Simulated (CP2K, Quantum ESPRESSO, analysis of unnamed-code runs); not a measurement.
# SiO2 (P3_121):O_i (8-fold void), a ladder of methods on one cell (CP2K)

We place the charge-transition levels of O_i (8-fold void) in SiO2 (P3_121) with atom-centred orbitals, then repeat the energies at other levels of method to see what holds. Model: a cell of 72 host atoms with 1 O put in.

Calculated with CP2K 2026.2; CP2K Gaussian and plane waves DFT, PBEsol, SR-DZVP basis, GTH potentials; charged supercells in a uniform background, point-charge correction with alignment at far sites; the defect is named by its starting site, which the atom put in leaves on relaxing, at some charges or all; energies and band edges count from a defect-free reference that was run again at each level.

## (1) The starting structure

The cell holds 73 atoms: 24 Si and 49 O. Its edges and angles: a = 9.830 Å, b = 8.513 Å, c = 10.863 Å, α = 90.0°, β = 90.0°, γ = 90.0°. It derives from SiO2 (space group P3_121). Nearest the centre at fractional (0.920, 0.177, 0.087): O73 at 0.00 Å, O13 at 2.17 Å, O48 at 2.18 Å, O72 at 2.26 Å, O46 at 2.30 Å, Si1 at 2.46 Å, O52 at 2.49 Å, O25 at 2.52 Å.

Screening for the image-charge correction: ε∞ = (2.46, 2.46, 2.49), ε0 = (4.57, 4.57, 4.79), from a response run on this crystal (DFPT, PBEsol, Quantum ESPRESSO) at that run's own cell.

The cell's shortest repeat is 8.5 Å.

The lattice is that of the generated start and is not relaxed at this level, so the cell is under some stress. The defect cells started from host positions that belonged to a slightly different cell and were relaxed from there (far atoms can keep part of that offset, which is not corrected); the defect-free reference was therefore run again, with its atoms relaxed in this cell from the symmetric sites after random displacements of about 0.02 Å, and all energies, band edges, site potentials and the largest displacements by state count from it. The distances above are those of the first positions.

## (2) Band edges

Levels are counted from the valence top, which comes from the defect-free supercell, zone centre alone; the energy of the host comes from the defect-free supercell at the defects' own k-points, so that the host's part of the sampling error cancels.

The reference run again (same program, basis, grids and k-point as the defect cells; input and log not shown here) gives a total energy of -23541.482 eV, 0.899 eV below the mismatched cell, a highest filled level at 1.476 eV and a lowest empty one at 8.099 eV on its own zero.

The gap at this level is 6.62 eV. The plane-wave run of the sampling test gives 5.89 eV with the same functional, on its own k-points and positions; whether basis, potentials, k-points or positions make the difference was not traced.

Test of the sampling: at the zone centre alone the host's energy lies under 1 meV an atom above its value on a dense mesh of the primitive cell, both taken in plane waves, close enough for the relaxations.

## (3) Relaxing each charge state

Each state starts from the atoms near the defect displaced at random, so that no symmetry of the ideal site is imposed. An odd electron count needs spin polarisation, and the total moment is held fixed to keep the state apart from its neighbours in spin. Charge 0 is shown in full.

Contents of defect.inp:

```
&GLOBAL
  PROJECT defect
  RUN_TYPE GEO_OPT
  PRINT_LEVEL LOW
&END GLOBAL
&FORCE_EVAL
  METHOD QS
  &DFT
    BASIS_SET_FILE_NAME BASIS_MOLOPT
    POTENTIAL_FILE_NAME GTH_POTENTIALS
    UKS T
    MULTIPLICITY 3
    &MGRID
      CUTOFF 500
      REL_CUTOFF 45
      NGRIDS 5
    &END MGRID
    &QS
      METHOD GPW
      EPS_DEFAULT 1.0E-10
      EXTRAPOLATION USE_PREV_P
    &END QS
    &SCF
      SCF_GUESS ATOMIC
      EPS_SCF 1.0E-5
      MAX_SCF 150
      ADDED_MOS 16 16
      CHOLESKY OFF
      EPS_EIGVAL 1.0E-7
      &DIAGONALIZATION ON
        ALGORITHM STANDARD
      &END DIAGONALIZATION
      &MIXING ON
        METHOD BROYDEN_MIXING
        ALPHA 0.2
        BETA 1.5
        NBUFFER 8
      &END MIXING
      &SMEAR ON
        METHOD FERMI_DIRAC
        ELECTRONIC_TEMPERATURE [K] 116.045
        FIXED_MAGNETIC_MOMENT 2
      &END SMEAR
    &END SCF
    &XC
      &XC_FUNCTIONAL
        &GGA_X_PBE_SOL
        &END GGA_X_PBE_SOL
        &GGA_C_PBE_SOL
        &END GGA_C_PBE_SOL
      &END XC_FUNCTIONAL
    &END XC
    &PRINT
      &KPOINTS ON
      &END KPOINTS
      &MULLIKEN ON
        &EACH
          QS_SCF 0
          GEO_OPT 0
          CELL_OPT 0
          MD 0
        &END EACH
        ADD_LAST NUMERIC
      &END MULLIKEN
      &MO ON
        ENERGIES T
        OCCUPATION_NUMBERS T
        &EACH
          QS_SCF 0
          GEO_OPT 0
          CELL_OPT 0
          MD 0
        &END EACH
        ADD_LAST NUMERIC
      &END MO
      &E_DENSITY_CUBE ON
        STRIDE 2 2 2
        &EACH
          QS_SCF 0
          GEO_OPT 0
          CELL_OPT 0
          MD 0
        &END EACH
        ADD_LAST NUMERIC
      &END E_DENSITY_CUBE
      &V_HARTREE_CUBE ON
        STRIDE 2 2 2
        &EACH
          QS_SCF 0
          GEO_OPT 0
          CELL_OPT 0
          MD 0
        &END EACH
        ADD_LAST NUMERIC
      &END V_HARTREE_CUBE
    &END PRINT
  &END DFT
  &SUBSYS
    &CELL
      A 9.8299324000 0.0000000000 0.0000000000
      B 0.0000000000 8.5129712000 0.0000000000
      C 0.0000000000 0.0000000000 10.8626022000
      PERIODIC XYZ
    &END CELL
    &COORD
      Si  1.3726535800 2.3122035269 0.0693084176
      Si  3.7868249861 6.5286063028 0.0253115667
      Si  1.3455539861 6.2035273028 3.6282905667
      Si  3.7876049861 1.9807833028 3.6304805667
      Si  2.2896416283 0.0032301478 1.7923612866
      Si  4.7282849861 4.2581953028 1.8286345667
      O   0.4479294019 1.7605029534 4.1706269554
      O   2.8513039861 5.9707153028 4.2065345667
      O   0.7801971955 3.7674020831 0.6105031450
      O   3.2172789861 7.9431663028 0.6019725667
      O   1.3615692805 7.3152451765 2.3802174044
      O   3.7793329861 3.0691723028 2.4094835667
      O   1.3197600226 1.2048411699 1.2978056271
      O   3.7840059861 5.4582083028 1.2594855667
      O   0.8516340032 4.7657834602 3.0735751855
      O   3.2250419861 0.5612353028 3.0557425667
      O   0.4064669861 6.7440453028 4.8507695667
      O   2.8504259861 2.5272653028 4.8541085667
      Si  1.3404449861 2.3084653028 5.4260995667
      Si  3.7833909861 6.5326663028 5.4260065667
      Si  1.3466039861 6.2029633028 9.0273495667
      Si  3.7911869861 1.9801373028 9.0277645667
      Si  2.2786759861 0.0394003028 7.2301075667
      Si  4.7295979861 4.2591763028 7.2264835667
      O   0.4165233299 1.7307459450 9.5603952967
      O   2.8522539861 5.9703443028 9.6061505667
      O   0.7639229861 3.7213033028 5.9971525667
      O   3.2139159861 7.9460303028 6.0024115667
      O   1.3265539861 7.2964283028 7.8104935667
      O   3.7803119861 3.0698593028 7.8077395667
      O   1.3323029861 1.2386633028 6.6611735667
      O   3.7849299861 5.4603303028 6.6586985667
      O   0.8106929861 4.7769223028 8.4440255667
      O   3.2262829861 0.5610243028 8.4546955667
      O   0.4460989936 6.7097922595 10.2609087598
      O   2.8644768010 2.5356244005 10.2041906976
      Si  6.1934738603 2.3393697785 0.0229222140
      Si  8.7056230219 6.5132792124 0.0077647704
      Si  6.2243429861 6.2054893028 3.6269365667
      Si  8.6741170348 2.0230452549 3.6525285604
      Si  7.1544724114 0.0056846267 1.8588911157
      Si  9.6037697422 4.2907402515 1.8006892528
      O   5.2973259861 1.7475383028 4.2058985667
      O   7.7269679861 5.9675403028 4.2089555667
      O   5.6488499596 3.7159296142 0.6492959657
      O   8.0772600906 7.9238909984 0.5882281685
      O   6.2015054256 7.2517199286 2.4193194168
      O   8.6129373982 3.1004020294 2.3776421647
      O   6.2260744921 1.2814632965 1.2423986579
      O   8.6692297795 5.3963944795 1.2236784760
      O   5.6716929861 4.7824123028 3.0550095667
      O   8.1236328313 0.5496604010 3.0040602852
      O   5.2928979861 6.7553653028 4.8524015667
      O   7.7089028422 2.5216831352 4.8170672842
      Si  6.2320229861 2.3066043028 5.4262745667
      Si  8.6584889861 6.5234203028 5.4293645667
      Si  6.2304659861 6.2020063028 9.0272355667
      Si  8.6291880194 2.0065205694 9.0529188180
      Si  7.1789829861 0.0356643028 7.2291405667
      Si  9.5954779861 4.2599863028 7.2316885667
      O   5.2673486779 1.7250583885 9.6365238599
      O   7.7368869861 5.9662833028 9.6020815667
      O   5.6684789861 3.7232463028 6.0013035667
      O   8.1191469861 7.9472923028 6.0042135667
      O   6.2271369861 7.2926533028 7.8087385667
      O   8.6609653832 3.0402561738 7.7903694852
      O   6.2356589861 1.2365693028 6.6606595667
      O   8.6397419861 5.4533993028 6.6639135667
      O   5.6725919861 4.7812443028 8.4544985667
      O   8.1703196133 0.5367707447 8.4483962632
      O   5.2984859861 6.7496083028 10.2543665667
      O   7.7406879569 2.5159401444 10.3048219153
      O   9.0581068455 1.4948855482 0.9852522525
    &END COORD
    &KIND Si
      BASIS_SET DZVP-MOLOPT-SR-GTH-q4
      POTENTIAL GTH-PBE-q4
    &END KIND
    &KIND O
      BASIS_SET DZVP-MOLOPT-SR-GTH-q6
      POTENTIAL GTH-PBE-q6
    &END KIND
    &PRINT
      &ATOMIC_COORDINATES ON
      &END ATOMIC_COORDINATES
      &CELL ON
      &END CELL
    &END PRINT
  &END SUBSYS
  &PRINT
    &FORCES ON
    &END FORCES
  &END PRINT
&END FORCE_EVAL
&MOTION
  &GEO_OPT
    OPTIMIZER BFGS
    MAX_ITER 80
    MAX_FORCE [eV*angstrom^-1] 0.04
    RMS_FORCE [eV*angstrom^-1] 0.04
    MAX_DR 5.0E-2
    RMS_DR 3.0E-2
  &END GEO_OPT
  &PRINT
    &TRAJECTORY ON
    &END TRAJECTORY
    &CELL ON
    &END CELL
    &FORCES ON
    &END FORCES
    &RESTART OFF
    &END RESTART
    &RESTART_HISTORY OFF
    &END RESTART_HISTORY
  &END PRINT
&END MOTION
```

On the command line:

```sh
OMP_NUM_THREADS=1 cp2k.psmp -i defect.inp -o defect.out
```

Numbers of over 12 decimals in the logs are rounded to 6 here.

Log:

```text
CP2K| version string:                                       CP2K version 2026.2
 CP2K| Input file name                                                defect.inp

[...]
GLOBAL| Basis set file name                                        BASIS_MOLOPT
 GLOBAL| Potential file name                                      GTH_POTENTIALS
[...]
GLOBAL| Project name                                                     defect
 GLOBAL| Run type                                                        GEO_OPT
[...]
GLOBAL| Total number of message passing processes                             1
 GLOBAL| Number of threads for this process                                    1
[...]
CELL| Volume [angstrom^3]:                                           909.003532
 CELL| Vector a [angstrom]:       9.830     0.000     0.000   |a| =     9.829932
 CELL| Vector b [angstrom]:       0.000     8.513     0.000   |b| =     8.512971
 CELL| Vector c [angstrom]:       0.000     0.000    10.863   |c| =    10.862602
 CELL| Angle (b,c), alpha [degree]:                                    90.000000
 CELL| Angle (a,c), beta  [degree]:                                    90.000000
 CELL| Angle (a,b), gamma [degree]:                                    90.000000
 CELL| Numerically orthorhombic:                                             YES
 CELL| Periodicity                                                           XYZ

[...]
TOTAL NUMBERS AND MAXIMUM NUMBERS

  Total number of            - Atomic kinds:                                   2
                             - Atoms:                                         73
                             - Shell sets:                                    73
                             - Shells:                                       365
                             - Primitive Cartesian functions:                341
                             - Cartesian basis functions:                   1022
                             - Spherical basis functions:                    949

  Maximum angular momentum of- Orbital basis functions:                        2
                             - Local part of the GTH pseudopotential:          2
                             - Non-local part of the GTH pseudopotential:      2

 MODULE QUICKSTEP: ATOMIC COORDINATES IN ANGSTROM

   Atom Kind Element         X             Y             Z       Z(eff)     Mass
[... as in the input ...]

 SCF PARAMETERS         Density guess:                                    ATOMIC
                        --------------------------------------------------------
                        max_scf:                                             150
                        max_scf_history:                                       0
                        max_diis:                                              4
                        --------------------------------------------------------
                        eps_scf:                                        1.00E-05
                        eps_scf_history:                                0.00E+00
                        eps_diis:                                       1.00E-01
                        eps_eigval:                                     1.00E-07
                        --------------------------------------------------------
                        level_shift [a.u.]:                             0.000000
                        added MOs                                        16   16
                        --------------------------------------------------------
                        Mixing method:                            BROYDEN_MIXING
                                                charge density mixing in g-space
                        --------------------------------------------------------
                        Smear method:                                FERMI_DIRAC
                        Electronic temperature [K]:                        116.0
                        Electronic temperature [a.u.]:                  3.67E-04
                        Accuracy threshold:                             1.00E-10
                        Fixed magnetic moment set to:                        2.0
                        --------------------------------------------------------
                        No outer SCF

 BFGS| Use rational function optimization for step estimation:                NO
 BFGS| Use model Hessian for initial guess:                                  YES
 BFGS| Restart Hessian:                                                       NO
 BFGS| Trust radius:                                                       0.472

[...]
***                     STARTING GEOMETRY OPTIMIZATION                      ***
 ***                                   BFGS                                  ***
[...]
Extrapolation method: initial_guess

 Spin 1

 Number of electrons:                                                        196
 Number of occupied orbitals:                                                196
 Number of molecular orbitals:                                               212

 Spin 2

 Number of electrons:                                                        194
 Number of occupied orbitals:                                                194
[...]
OPT| **************************************************************************

[...]
***                    GEOMETRY OPTIMIZATION COMPLETED                      ***
[...]
write_final_structure: Optimization converged, writing XYZ file gladly:
  defect-FINAL-1_17.xyz

 write_final_structure: Optimization converged, writing CIF file gladly:
  defect-FINAL-1_17.cif

 write_final_structure: Done!

                    Reevaluating energy at the minimum

 Extrapolation method: previous_p

 Spin 1

 Number of electrons:                                                        196
 Number of occupied orbitals:                                                196
 Number of molecular orbitals:                                               212

 Spin 2

 Number of electrons:                                                        194
 Number of occupied orbitals:                                                194
 Number of molecular orbitals:                                               210

 Number of orbital functions:                                                949
 Number of independent orbital functions:                                    949

 SCF WAVEFUNCTION OPTIMIZATION

  Step     Update method    Convergence         Total energy    Change
  ------------------------------------------------------------------------------
     1 Broy./Diag. 0.20E+00     0.00000796      -880.9278623829 -8.81E+02

  *** SCF run converged in     1 steps ***

  Electronic density on regular grids:       -389.9999999984        0.0000000016
  Core density on regular grids:              389.9999999758       -0.0000000242
  Total charge density on r-space grids:       -0.0000000226
  Total charge density g-space grids:          -0.0000000226

  Overlap energy of the core charge distribution:               6.37264e-07
  Self energy of the core charge distribution:              -2280.975965
  Core Hamiltonian energy:                                    641.958442
  Hartree energy:                                             960.363428
  Exchange-correlation energy:                               -202.273767
  Electronic entropic energy:                                  -0.000000
  Fermi energy:                                                 0.201073

  Total energy:                                              -880.927862
  Total energy (extrapolated to T->0):                       -880.927862

 MO| ALPHA EIGENVALUES AND OCCUPATION NUMBERS
 MO|
 MO|  Index      Eigenvalue [a.u.]        Eigenvalue [eV]             Occupation
 [... lower levels ...]
 MO|    187               0.048323               1.314922               1.000000
 MO|    188               0.048936               1.331630               1.000000
 MO|    189               0.049540               1.348060               1.000000
 MO|    190               0.050106               1.363455               1.000000
 MO|    191               0.052754               1.435505               1.000000
 MO|    192               0.054469               1.482176               1.000000
 MO|    193               0.055939               1.522185               1.000000
 MO|    194               0.057021               1.551608               1.000000
 MO|    195               0.058581               1.594060               1.000000
 MO|    196               0.063210               1.720031               1.000000
[...]
MO| Sum:                                                             196.000000
 MO| E(Fermi):            0.290882 a.u.          7.915292 eV
 MO| Band gap:            0.239389 a.u.          6.514108 eV

 MO| BETA EIGENVALUES AND OCCUPATION NUMBERS
 MO|
 MO|  Index      Eigenvalue [a.u.]        Eigenvalue [eV]             Occupation
 [... lower levels ...]
[...]
MO|    206               0.381157              10.371799               0.000000
 MO|    207               0.384195              10.454467               0.000000
 MO|    208               0.387002              10.530866               0.000000
 MO|    209               0.387041              10.531929               0.000000
 MO|    210               0.387633              10.548034               0.000000
 MO| Sum:                                                             194.000000
 MO| E(Fermi):            0.111264 a.u.          3.027654 eV
 MO| Band gap:            0.054599 a.u.          1.485725 eV

  Integrated spin density:                                          2.0000000000
  Integrated absolute spin density:                                 2.1098877567

 The sum of alpha and beta density is written in Cube    file format to the file:

 defect-ELECTRON_DENSITY-1_17.cube

 The spin density is written in Cube    file format to the file:

 defect-SPIN_DENSITY-1_17.cube

 !-----------------------------------------------------------------------------!
                     Mulliken Population Analysis

 #  Atom  Element  Kind  Atomic population (alpha,beta) Net charge  Spin moment
       1     Si       1         1.541581     1.598531     0.859888    -0.056949
       2     Si       1         1.557242     1.556845     0.885913     0.000397
       3     Si       1         1.561390     1.561204     0.877407     0.000186
       4     Si       1         1.558003     1.558256     0.883741    -0.000252
       5     Si       1         1.566865     1.561598     0.871536     0.005267
       6     Si       1         1.558245     1.558338     0.883417    -0.000093
       7     O        2         3.220052     3.219585    -0.439637     0.000467
       8     O        2         3.219768     3.219699    -0.439467     0.000069
       9     O        2         3.216059     3.205854    -0.421913     0.010205
      10     O        2         3.216170     3.213692    -0.429862     0.002478
[...]
69     O        2         3.217394     3.217202    -0.434596     0.000193
      70     O        2         3.216977     3.216561    -0.433537     0.000416
      71     O        2         3.219088     3.219040    -0.438128     0.000048
      72     O        2         3.249028     3.184077    -0.433105     0.064951
      73     O        2         3.790726     2.282088    -0.072813     1.508638
 # Total charge and spin      196.000000   194.000000    -0.000000     2.000000

 !-----------------------------------------------------------------------------!

 ENERGY| Total FORCE_EVAL ( QS ) energy [hartree]           -880.927862
```

Elapsed: 1.8 h, on 1 thread of Arm Neoverse V2, shared host; peak memory 2.9 GiB.

The trajectory file begins after the first move, so step 0 below is not the start; the moves count from the displaced start. The last entry is the final structure solved once more.

[end of part 1 of 2]

[Logs are printed without paths, hosts, clocks, repeated set-up lines and the standing remarks that a program may print on its own settings, such as how far it seeks lower states.]

[Hosts, paths, dates, database ids (printed as entryN), source tags and the programs' standing remarks are cut or masked in the printed files.]

[For some hosts the program warned that the k-mesh of the response run may be too coarse for force constants and the static dielectric constant; such warnings are not shown here.]

[Charge tables in the logs are Mulliken or Hirshfeld populations, whose sizes and signs can differ; where basis functions stand at a vacancy, SIESTA counts their charge against the missing atom's valence.]

[In relaxation paths of CP2K, step 0 can be the structure after the first move, since the trajectory file begins there, and the last row can be the final structure solved once more.]

[This study's Quantum ESPRESSO runs used version 7.5.]
